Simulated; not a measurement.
**V2CuO6: the g tensor from first principles**

What g values does V2CuO6 have, along which axes, and how far do they hang on the level of theory?

Method: DFT, PBE+U, plane-wave PAW, PAW set soft_2, collinear spin, scalar-relativistic.

**1. The starting structure**

The cell holds 9 atoms: 1 Cu, 2 V and 6 O. Its edges and angles: a = 3.654 Å, b = 4.968 Å, c = 6.796 Å, α = 76.7°, β = 85.4°, γ = 74.0°.

The structure is a relaxed one from the Materials Project, so its cell can be off by a few per cent.

The primitive cell that is run holds one Cu ion, whose images are parallel to it.

**2. The main run**

One collinear run gives the spin density, also at the nuclei; a second pass then couples the two spin channels by spin-orbit coupling for several directions of the moment, which gives orbital moments and direction energies. U = 5 eV on Cu is meant to offset the tendency of semilocal functionals to spread the spin.

Contents of input.yaml:

```yaml
crystal:
  lattice:
    - [3.654391721, 0.0, 0.0]
    - [1.369314188, 4.7753053801, 0.0]
    - [0.5480755728, 1.4656840065, 6.6129012833]
  atoms:
    - { symbol: Cu, position: [0.0, 0.0, 0.0], spin: 1.0 }
    - { symbol: V, position: [0.801096, 0.439091, 0.324036] }
    - { symbol: V, position: [0.198904, 0.560909, 0.675964] }
    - { symbol: O, position: [0.714771, 0.554892, 0.594146] }
    - { symbol: O, position: [0.285229, 0.445108, 0.405854] }
    - { symbol: O, position: [0.730467, 0.709426, 0.115959] }
    - { symbol: O, position: [0.269533, 0.290574, 0.884041] }
    - { symbol: O, position: [0.933125, 0.120054, 0.250773] }
    - { symbol: O, position: [0.066875, 0.879946, 0.749227] }
magnetization:
  spin_polarized: true
kpoints:
  mp_grid: { grid: [5, 4, 3] }
scf:
  lower_state_search: "off"
  occupations: { method: fermi_dirac, width: 0.01 }
hamiltonian:
  xc: pbe
  hubbard: [{ species: Cu, l: d, u_eff: 5 }]
output:
  efg:
    contact_densities: true
    quadrupole_moments_barn: { Cu: -0.22, V: -0.052, O: -0.02558 }
  forces: true
  eigenstates:
    nscf_kmesh: { grid: [5, 4, 3] }
    top_band: c60
    magnetocrystalline_anisotropy:
      directions:
# [... lines on directions and stored grids left out ...]
```

Started as:

```bash
dft run input.yaml --threads 2 --pin off --max-ram 5120MiB --backend cpu --events-out ev --progress --plain --runs-dir out
```

Numbers of over 12 decimals in the logs are rounded to 6 here.

The log of the run:

```text
[...]
Engine: dft, x86_64-unknown-linux-gnu
Pseudopotentials: kind: paw
Pseudopotential: Cu, paw, valence charge 19, recommended cutoff 420 eV (normal), Cu.paw
Pseudopotential: V, paw, valence charge 13, recommended cutoff 420 eV (normal), V.paw
Pseudopotential: O, paw, valence charge 6, recommended cutoff 420 eV (normal), O.paw
Functional definition: PBE
  parameter kappa = 0.804
  parameter beta = 0.066725
  exchange = pbe_x(kappa = kappa, mu = beta*pi^2/3)
  correlation = pbe_c(beta = beta)
Crystal: 9 atoms, lattice volume = 115.401 Å³
Basis set: ecut = 420 eV, 2255 PW (Γ), exchange–correlation on 50×72×96 points (8 copies of the dense FFT grid, shifted against one another)
Bands: 50, of which v1, the nominal top of the filled ones, is band 41 counted from 1 (40 counted from 0)
Symmetry: 2 space group operations
Space group: P-1 (ITA 2), of the structure as read, at distance tolerance 4.9e-5 Å
Magnetic group: BNS 2.4 (UNI 4), of the structure as read, at distance tolerance 4.9e-5 Å
k-points: 31 of 60
Non-local potential: Cu, projectors of the file, l = 0: 3, l = 1: 2, l = 2: 3, l = 3: 1
Non-local potential: V, projectors of the file, l = 0: 3, l = 1: 2, l = 2: 3, l = 3: 1
Non-local potential: O, projectors of the file, l = 0: 2, l = 1: 2, l = 2: 1
PAW form: soft (Blöchl's): semilocal exchange-correlation on the pseudo side does not see the compensation charge
PAW one-centre angular grid: Cu, 590 points (default); XC on 64 Gauss nodes
PAW one-centre angular grid: V, 590 points (default); XC on 64 Gauss nodes
PAW one-centre angular grid: O, 110 points (default); XC on 64 Gauss nodes
Initial density: superposition of atomic densities (chi_scale 0.1, normalization cell, long waves kept (reshape's long-wave potential 0.08 eV rms))
Starting moments: Σ|m| = 1 μB on 1 of 9 sites
Initial wavefunctions: pseudopotential atomic-orbital guess
Functional: x = pbe(κ = 0.804, μ = 0.219515), c = pbe(β = 0.066725)
SCF iter   1: F=—  HF=-15856.773807 eV  |F-HF|=—  |Δ(HF+E_count)|=         —  Δρ=6.58e-2 (↑3.68e-2 ↓6.58e-2)  dr2=9.76e0  dr2_m=1.07e0  M=0.879 μB ∫|m|=0.899 μB  β_m=0.30  ethr=3.10e-3  ⟨swp⟩=6.0  Hψ=10370  notcnv=0
preconditioner: auto → Kerker (q_TF=auto, 2.572 Å⁻¹)  [metal: Δε(μ)=0.010 eV  Ē_g=8.924 eV  σ=0.010 eV  W_gap=0.25  n_scr=30 (ndim 8)  ℏωp=26.1 eV  f_vac=0.059  D(μ)=4.03/eV (n_scr^D=28)]
spin=Collinear: Kerker preconditioning applied to the charge; magnetization (m = ρ↑ − ρ↓) channel mixes plain (no charge-response kernel on spin).
SCF iter   2: F=—  HF=-15855.991835 eV  |F-HF|=—  |Δ(HF+E_count)|=   7.82e-1  Δρ=2.79e-2 (↑2.79e-2 ↓2.72e-2)  dr2=2.44e0  dr2_m=1.72e-1  M=1.000 μB ∫|m|=1.034 μB  β_m=0.30  ethr=3.10e-3  ⟨swp⟩=2.0  Hψ=5238  notcnv=0  defer=198
preconditioner: auto → Resta (q_TF=auto, 2.572 Å⁻¹)  ε∞=9.1  [insulator: Δε(μ)=0.366 eV  Ē_g=9.167 eV  σ=0.010 eV  W_gap=1.00  n_scr=30 (ndim 8)  ℏωp=26.1 eV  f_vac=0.060  D(μ)=0.00/eV (n_scr^D=0)  ε∞_Penn≈9.1]
spin=Collinear: Resta preconditioning applied to the charge; magnetization (m = ρ↑ − ρ↓) channel mixes plain (no charge-response kernel on spin).
SCF iter   3: F=—  HF=-15855.946453 eV  |F-HF|=—  |Δ(HF+E_count)|=   4.54e-2  Δρ=1.90e-2 (↑1.80e-2 ↓1.90e-2)  dr2=1.40e0  dr2_m=8.08e-2  M=1.000 μB ∫|m|=1.040 μB  β_m=0.30  ethr=3.01e-3  ⟨swp⟩=2.2  Hψ=4393  notcnv=0  defer=198
SCF iter   4: F=—  HF=-15855.915708 eV  |F-HF|=—  |Δ(HF+E_count)|=   3.07e-2  Δρ=1.03e-2 (↑7.62e-3 ↓1.03e-2)  dr2=1.69e-1  dr2_m=3.96e-2  M=1.000 μB ∫|m|=1.043 μB  β_m=0.30  ethr=1.73e-3  ⟨swp⟩=2.0  Hψ=5111  notcnv=0  defer=197
SCF iter   5: F=—  HF=-15855.981534 eV  |F-HF|=—  |Δ(HF+E_count)|=   6.58e-2  Δρ=7.16e-3 (↑6.68e-3 ↓7.16e-3)  dr2=1.11e-1  dr2_m=1.46e-2  M=1.000 μB ∫|m|=1.051 μB  β_m=1.00  ethr=2.09e-4  ⟨swp⟩=2.0  Hψ=4894  notcnv=0  defer=198
SCF iter   6: F=—  HF=-15856.043310 eV  |F-HF|=—  |Δ(HF+E_count)|=   6.18e-2  Δρ=5.11e-3 (↑3.21e-3 ↓5.11e-3)  dr2=6.22e-2  dr2_m=2.04e-3  M=1.000 μB ∫|m|=1.065 μB  β_m=1.00  ethr=1.38e-4  ⟨swp⟩=2.0  Hψ=3551  notcnv=0  defer=198
SCF iter   7: F=—  HF=-15856.080088 eV  |F-HF|=—  |Δ(HF+E_count)|=   3.68e-2  Δρ=1.53e-3 (↑1.49e-3 ↓1.53e-3)  dr2=5.56e-3  dr2_m=1.02e-5  M=1.000 μB ∫|m|=1.065 μB  β_m=0.30  ethr=7.68e-5  ⟨swp⟩=2.0  Hψ=4804  notcnv=0  defer=202
SCF iter   8: F=—  HF=-15856.105196 eV  |F-HF|=—  |Δ(HF+E_count)|=   2.51e-2  Δρ=1.41e-3 (↑8.02e-4 ↓1.41e-3)  dr2=2.69e-3  dr2_m=6.89e-4  M=1.000 μB ∫|m|=1.066 μB  β_m=1.00  ethr=6.86e-6  ⟨swp⟩=2.4  Hψ=6359  notcnv=0  defer=203
SCF iter   9: F=—  HF=-15856.119684 eV  |F-HF|=—  |Δ(HF+E_count)|=   1.45e-2  Δρ=5.48e-4 (↑5.48e-4 ↓3.67e-4)  dr2=4.25e-4  dr2_m=5.89e-5  M=1.000 μB ∫|m|=1.065 μB  β_m=1.00  ethr=3.32e-6  ⟨swp⟩=2.0  Hψ=5794  notcnv=0  defer=203
SCF iter  10: F=—  HF=-15856.127496 eV  |F-HF|=—  |Δ(HF+E_count)|=   7.81e-3  Δρ=9.29e-4 (↑3.23e-4 ↓9.29e-4)  dr2=6.75e-4  dr2_m=3.29e-4  M=1.000 μB ∫|m|=1.064 μB  β_m=1.00  ethr=5.25e-7  ⟨swp⟩=2.0  Hψ=5694  notcnv=0  defer=203
[...]
spin-set hold released at iteration 14 (site moments contracting): the magnetisation degrees of freedom join the quasi-Newton model from the next iteration; the mixer history was flushed
[...]
SCF iter  18: F=—  HF=-15856.142635 eV  |F-HF|=—  |Δ(HF+E_count)|=   1.09e-4  Δρ=3.87e-4 (↑3.87e-4 ↓3.55e-4)  dr2=7.69e-4  dr2_m=2.18e-6  M=1.000 μB ∫|m|=1.062 μB  β_m=0.56  ethr=5.59e-8  ⟨swp⟩=2.9  Hψ=6308  notcnv=0  defer=203
SCF iter  19: F=—  HF=-15856.142548 eV  |F-HF|=—  |Δ(HF+E_count)|=   8.64e-5  Δρ=6.13e-5 (↑3.69e-5 ↓6.13e-5)  dr2=8.47e-6  dr2_m=4.95e-7  M=1.000 μB ∫|m|=1.062 μB  β_m=0.78  ethr=5.59e-8  ⟨swp⟩=2.0  Hψ=5819  notcnv=0  defer=203
SCF iter  20: F=—  HF=-15856.142553 eV  |F-HF|=—  |Δ(HF+E_count)|=   4.80e-6  Δρ=4.95e-5 (↑2.92e-5 ↓4.95e-5)  dr2=4.65e-6  dr2_m=3.46e-7  M=1.000 μB ∫|m|=1.062 μB  β_m=0.89  ethr=1.05e-8  ⟨swp⟩=2.0  Hψ=4852  notcnv=0  defer=203
SCF iter  21: F=—  HF=-15856.142555 eV  |F-HF|=—  |Δ(HF+E_count)|=   1.51e-6  Δρ=3.12e-5 (↑2.70e-5 ↓3.12e-5)  dr2=3.25e-6  dr2_m=4.66e-8  M=1.000 μB ∫|m|=1.062 μB  β_m=0.82  ethr=5.74e-9  ⟨swp⟩=2.0  Hψ=4664  notcnv=0  defer=203
SCF iter  22: F=—  HF=-15856.142555 eV  |F-HF|=—  |Δ(HF+E_count)|=   1.31e-7  Δρ=1.23e-5 (↑4.96e-6 ↓1.23e-5)  dr2=1.83e-7  dr2_m=2.82e-8  M=1.000 μB ∫|m|=1.062 μB  β_m=0.91  ethr=4.01e-9  ⟨swp⟩=2.0  Hψ=4672  notcnv=0  defer=203
iter 23 did not close the SCF: its close was put off for a magnetic moment that had not settled (scf_convergence_deferred on its scf_iter line)
SCF iter  23: F=-15856.142555 eV  HF=-15856.142555 eV  |F-HF|=6.01e-9  |Δ(HF+E_count)|=   3.13e-7  Δρ=5.93e-6 (↑2.92e-6 ↓5.93e-6)  dr2=4.89e-8  dr2_m=4.17e-9  M=1.000 μB ∫|m|=1.062 μB  β_m=0.95  ethr=1.23e-10  ⟨swp⟩=13.2  Hψ=19087  notcnv=0
iter 24 met the thresholds in force, and the SCF goes on: an eigenvalue changes by 0.12 meV, over its tolerance of 0.07 meV (output.eigenvalues, Limitations)
SCF iter  24: F=-15856.142555 eV  HF=-15856.142555 eV  |F-HF|=3.91e-8  |Δ(HF+E_count)|=   8.19e-8  Δρ=3.46e-6 (↑3.41e-6 ↓3.46e-6)  dr2=4.81e-8  dr2_m=7.04e-10  M=1.000 μB ∫|m|=1.062 μB  β_m=0.84  ethr=6.04e-11  ⟨swp⟩=5.5  Hψ=17574  notcnv=0
SCF iter  25: F=-15856.142555 eV  HF=-15856.142555 eV  |F-HF|=1.07e-8  |Δ(HF+E_count)|=   1.60e-9  Δρ=2.01e-6 (↑1.67e-6 ↓2.01e-6)  dr2=1.48e-8  dr2_m=4.52e-10  M=1.000 μB ∫|m|=1.062 μB  ethr=5.94e-11  ⟨swp⟩=5.0  Hψ=16686  notcnv=0
SCF 1 converged in 25 iterations: F = -15856.142555 eV  dr2 = 1.48e-8
  greatest PAW one-centre occupation: 1.000 electrons in one spin orbital (limit 2), on the Cu atom at site 0 (counted from 0), in its partial waves of l = 0
NSCF: frozen V_eff on 31 k-points
Magnetocrystalline anisotropy: 0 of 31 k-points coupled
Magnetocrystalline anisotropy: 31 of 31 k-points coupled
SCF converged after 25 iterations
an eigenvalue changed by more than its tolerance at an iteration that met the thresholds in force, so the SCF went on 1 time: the last check found none over its tolerance
Magnetization: 1.0000 μB (41.0000 up, 40.0000 down)
Absolute magnetization: 1.0498 μB (∫|ρ↑−ρ↓|, with the PAW one-centre terms)
Spin contamination: 0.0047 ħ² per cell (⟨S²⟩ above its minimum at these occupations)
Per-site moments (μB) at R_I (Å): [(0.642964, 0.786846), (0.029524, 0.698268), (0.029524, 0.698268), (0.00692523, 0.786523), (0.00692523, 0.786523), (0.053879, 0.698268), (0.053879, 0.698268), (0.050955, 0.701798), (0.050955, 0.701798)]
Free energy (F): -15856.142555 eV
Harris-Foulkes:  -15856.142555 eV  (|F-HF|=1.07e-8)
Internal energy: -15856.142555 eV  (E = F + TS)
E sigma→0 (E₀):  -15856.142555 eV
Fermi energy:    5.889679 eV
[...]
--- Forces (eV/Å), atoms counted from 1 ---
  atom   1  Cu     0.00000000     0.00000000     0.00000000
  atom   2  V     -0.01952535    -0.17936650    -0.89947685
  atom   3  V      0.01952535     0.17936650     0.89947685
  atom   4  O      0.01065667    -0.09763666    -0.03651467
  atom   5  O     -0.01065667     0.09763666     0.03651467
  atom   6  O     -0.13627547    -0.77776094     0.97163034
  atom   7  O      0.13627547     0.77776094    -0.97163034
  atom   8  O     -0.00873108     1.14858006     0.51297525
  atom   9  O      0.00873108    -1.14858006    -0.51297525
  max |Σ_I F_I| component: 0.00e0 eV/Å
--- PAW observables at the nuclei: V_zz in 10²¹ V/m², potentials from the cell's mean, atoms counted from 1 ---
  atom   1  Cu V_zz =   -12.565312   η = 0.0863   by run symmetry: allowed   C_q = +66.8421 MHz
            electrostatic potential = -3751.510804 V   contact ρ = 147548.559867 e/Å³   contact ρ_s (e/Å³): all electrons -1.166247, valence +0.958439
[...]
atom   3  V  V_zz =    -3.454413   η = 0.3277   by run symmetry: allowed   C_q = +4.3434 MHz
            electrostatic potential = -2685.591616 V   contact ρ = 66016.703510 e/Å³   contact ρ_s (e/Å³): all electrons +0.157787, valence +0.226044
[...]
atom   6  O  V_zz =    -4.499259   η = 0.9361   by run symmetry: allowed   C_q = +2.7829 MHz
            electrostatic potential = -620.497350 V   contact ρ = 2159.879047 e/Å³   contact ρ_s (e/Å³): all electrons +0.494564, valence +0.573818
  atom   7  O  V_zz =    -4.499259   η = 0.9361   by run symmetry: allowed   C_q = +2.7829 MHz
            electrostatic potential = -620.497350 V   contact ρ = 2159.879047 e/Å³   contact ρ_s (e/Å³): all electrons +0.494564, valence +0.573818
  atom   8  O  V_zz =    -4.151795   η = 0.6663   by run symmetry: allowed   C_q = +2.5680 MHz
            electrostatic potential = -620.652943 V   contact ρ = 2159.721899 e/Å³   contact ρ_s (e/Å³): all electrons +0.425689, valence +0.502454
  atom   9  O  V_zz =    -4.151795   η = 0.6663   by run symmetry: allowed   C_q = +2.5680 MHz
            electrostatic potential = -620.652943 V   contact ρ = 2159.721899 e/Å³   contact ρ_s (e/Å³): all electrons +0.425689, valence +0.502454
--- Band table (eV; the first three rows and the last of 62) ---
[...]
Occupation matrices written to <dir>
```

The job ended after 46 s (2 threads of AMD EPYC 9R45, shared host; peak memory 0.95 GiB; 90 s of CPU time).

The cell carries 1.00 μB, S = 1/2 on each ion. Cu (atom 1) has 4 O at 1.91 to 1.95 Å round it and 0.64 μB in its sphere.

Energies and orbital moments by direction:

```tsv
direction	energy (meV)	orbital moment (μB)	on atom 1 (μB)
[1 0 0]	0.0000	0.0853	0.0873
[0 1 0]	-0.1682	0.0651	0.0684
[0 0 1]	-0.3512	0.0448	0.0455
[1 1 0]	-0.3745	0.0436	0.0453
[1 0 1]	-0.0115	0.0823	0.0846
[0 1 1]	-0.4250	0.0360	0.0363
[1 1 1]	-0.3677	0.0429	0.0437
```

With g(n) = 2.0023 + L(n)/S, L and S summed over the cell's ions (S = 1/2), fitted to a symmetric tensor, the principal values are:

```tsv
g	axis x	axis y	axis z
2.0690	0.06	0.56	0.83
2.0918	0.66	0.60	-0.46
2.2365	0.75	-0.57	0.33
```

For S = 1/2 there is no zero-field splitting, so the direction energies aren't used.

Isotropic hyperfine couplings from the spin density at the nuclei:

```tsv
atom	nucleus	atoms with this value	A_iso (MHz)
1	⁶³Cu	1	-204.8
6	¹⁷O	2	-44.4
8	¹⁷O	2	-38.2
2	⁵¹V	2	27.5
4	¹⁷O	2	0.0
```

The ion's own value rests on core polarisation and comes out too small in this program at this level.

**3. The ladder**

No level is known beforehand to be right for these quantities, so the functional, U, numerical settings, the datasets and the positions are varied. All functionals run on PAW datasets made for PBE.

Times are on 2 threads of AMD EPYC 9R45, shared host.

```tsv
run	mesh	time	moment (μB)	g₁	g₂	g₃	A_iso ⁶³Cu (MHz)	A_iso ¹⁷O (MHz)
PBE+U Cu 5 eV	5×4×3	46 s	1.00	2.0690	2.0918	2.2365	-204.8	-44.4
PBE	5×4×3	42 s	1.00	2.0560	2.0757	2.1912	-193.3	-45.0
LDA	5×4×3	18 s	1.00	2.0581	2.0792	2.2063	-157.1	-44.5
PBE+U Cu 3 eV	5×4×3	43 s	1.00	2.0629	2.0841	2.2180	-201.6	-45.1
PBE+U Cu 5 eV, relaxed positions	5×4×3	41 s	1.00	2.0775	2.0948	2.2482	-226.1	-41.0
PBE+U Cu 5 eV, finer mesh	7×5×4	63 s	1.00	2.0690	2.0918	2.2364	-204.8	-44.4
PBE+U Cu 5 eV, JTH datasets	5×4×3	64 s	1.00	2.0691	2.0923	2.2384	-200.0	-44.5
```

**4. What came out**

```
spin                : S = 1/2 on Cu (as for Cu²⁺ d⁹), 4 O at 1.91 to 1.95 Å
g                   : 2.0690, 2.0918, 2.2365
A_iso on Cu, atom 1 : -204.8 MHz (⁶³Cu)
A_iso on O, atom 6  : -44.4 MHz (¹⁷O)
A_iso on O, atom 8  : -38.2 MHz (¹⁷O)
A_iso on V, atom 2  : 27.5 MHz (⁵¹V)
```

In words: As a paramagnet of local spins, V2CuO6 has S = 1/2 on each ion and g = 2.0690, 2.0918, 2.2365 (PBE+U Cu 5 eV); the run puts the contact coupling on Cu at -205 MHz. The shift is positive: in a shell more than half full the orbital moment adds to the spin. One large and two small shifts mark a hole in the d(x²−y²) orbital of a flat or pyramidal site. The mean g shift is +0.105 at U = 0 eV, +0.119 at U = 3 eV and +0.130 at U = 5 eV. The run with finer mesh moves g by less than 0.0001. Over the levels the principal g values move by up to 0.0452. Other datasets (JTH, at their own cutoff of 1410 eV) move it by 0.0019. Relaxing the positions moves the mean g by +0.0078. Forces of up to 1.3 eV/Å remain on the given positions, so the site's shape, and with it g and the couplings, may be off. Orbital moments are counted in the atomic spheres alone, and such calculations usually give late ions like this one too small a g shift. The contact coupling of a d ion comes from core polarisation, which the runs underestimate, at times by more than half, by the functional and perhaps by the program's treatment of the core; the orbital part of the hyperfine coupling isn't included. The parallel pattern is a device, not a claim about the crystal's order. In it the couplings also hold the fields sent by neighbouring ions, which cancel in part in other patterns, so they aren't those of a dilute ion.

[Logs are printed without paths, hosts, clocks, repeated set-up lines and the standing remarks that a program may print on its own settings, such as how far it seeks lower states.]

[Hosts, paths, dates, database ids (printed as entryN), source tags and the programs' standing remarks are cut or masked in the printed files.]

[A later check with an all-electron program, on Mn²⁺ in one crystal, gave about the same coupling, so for Mn the shortfall against experiment is probably not the program's treatment of the core; other ions were not checked so.]
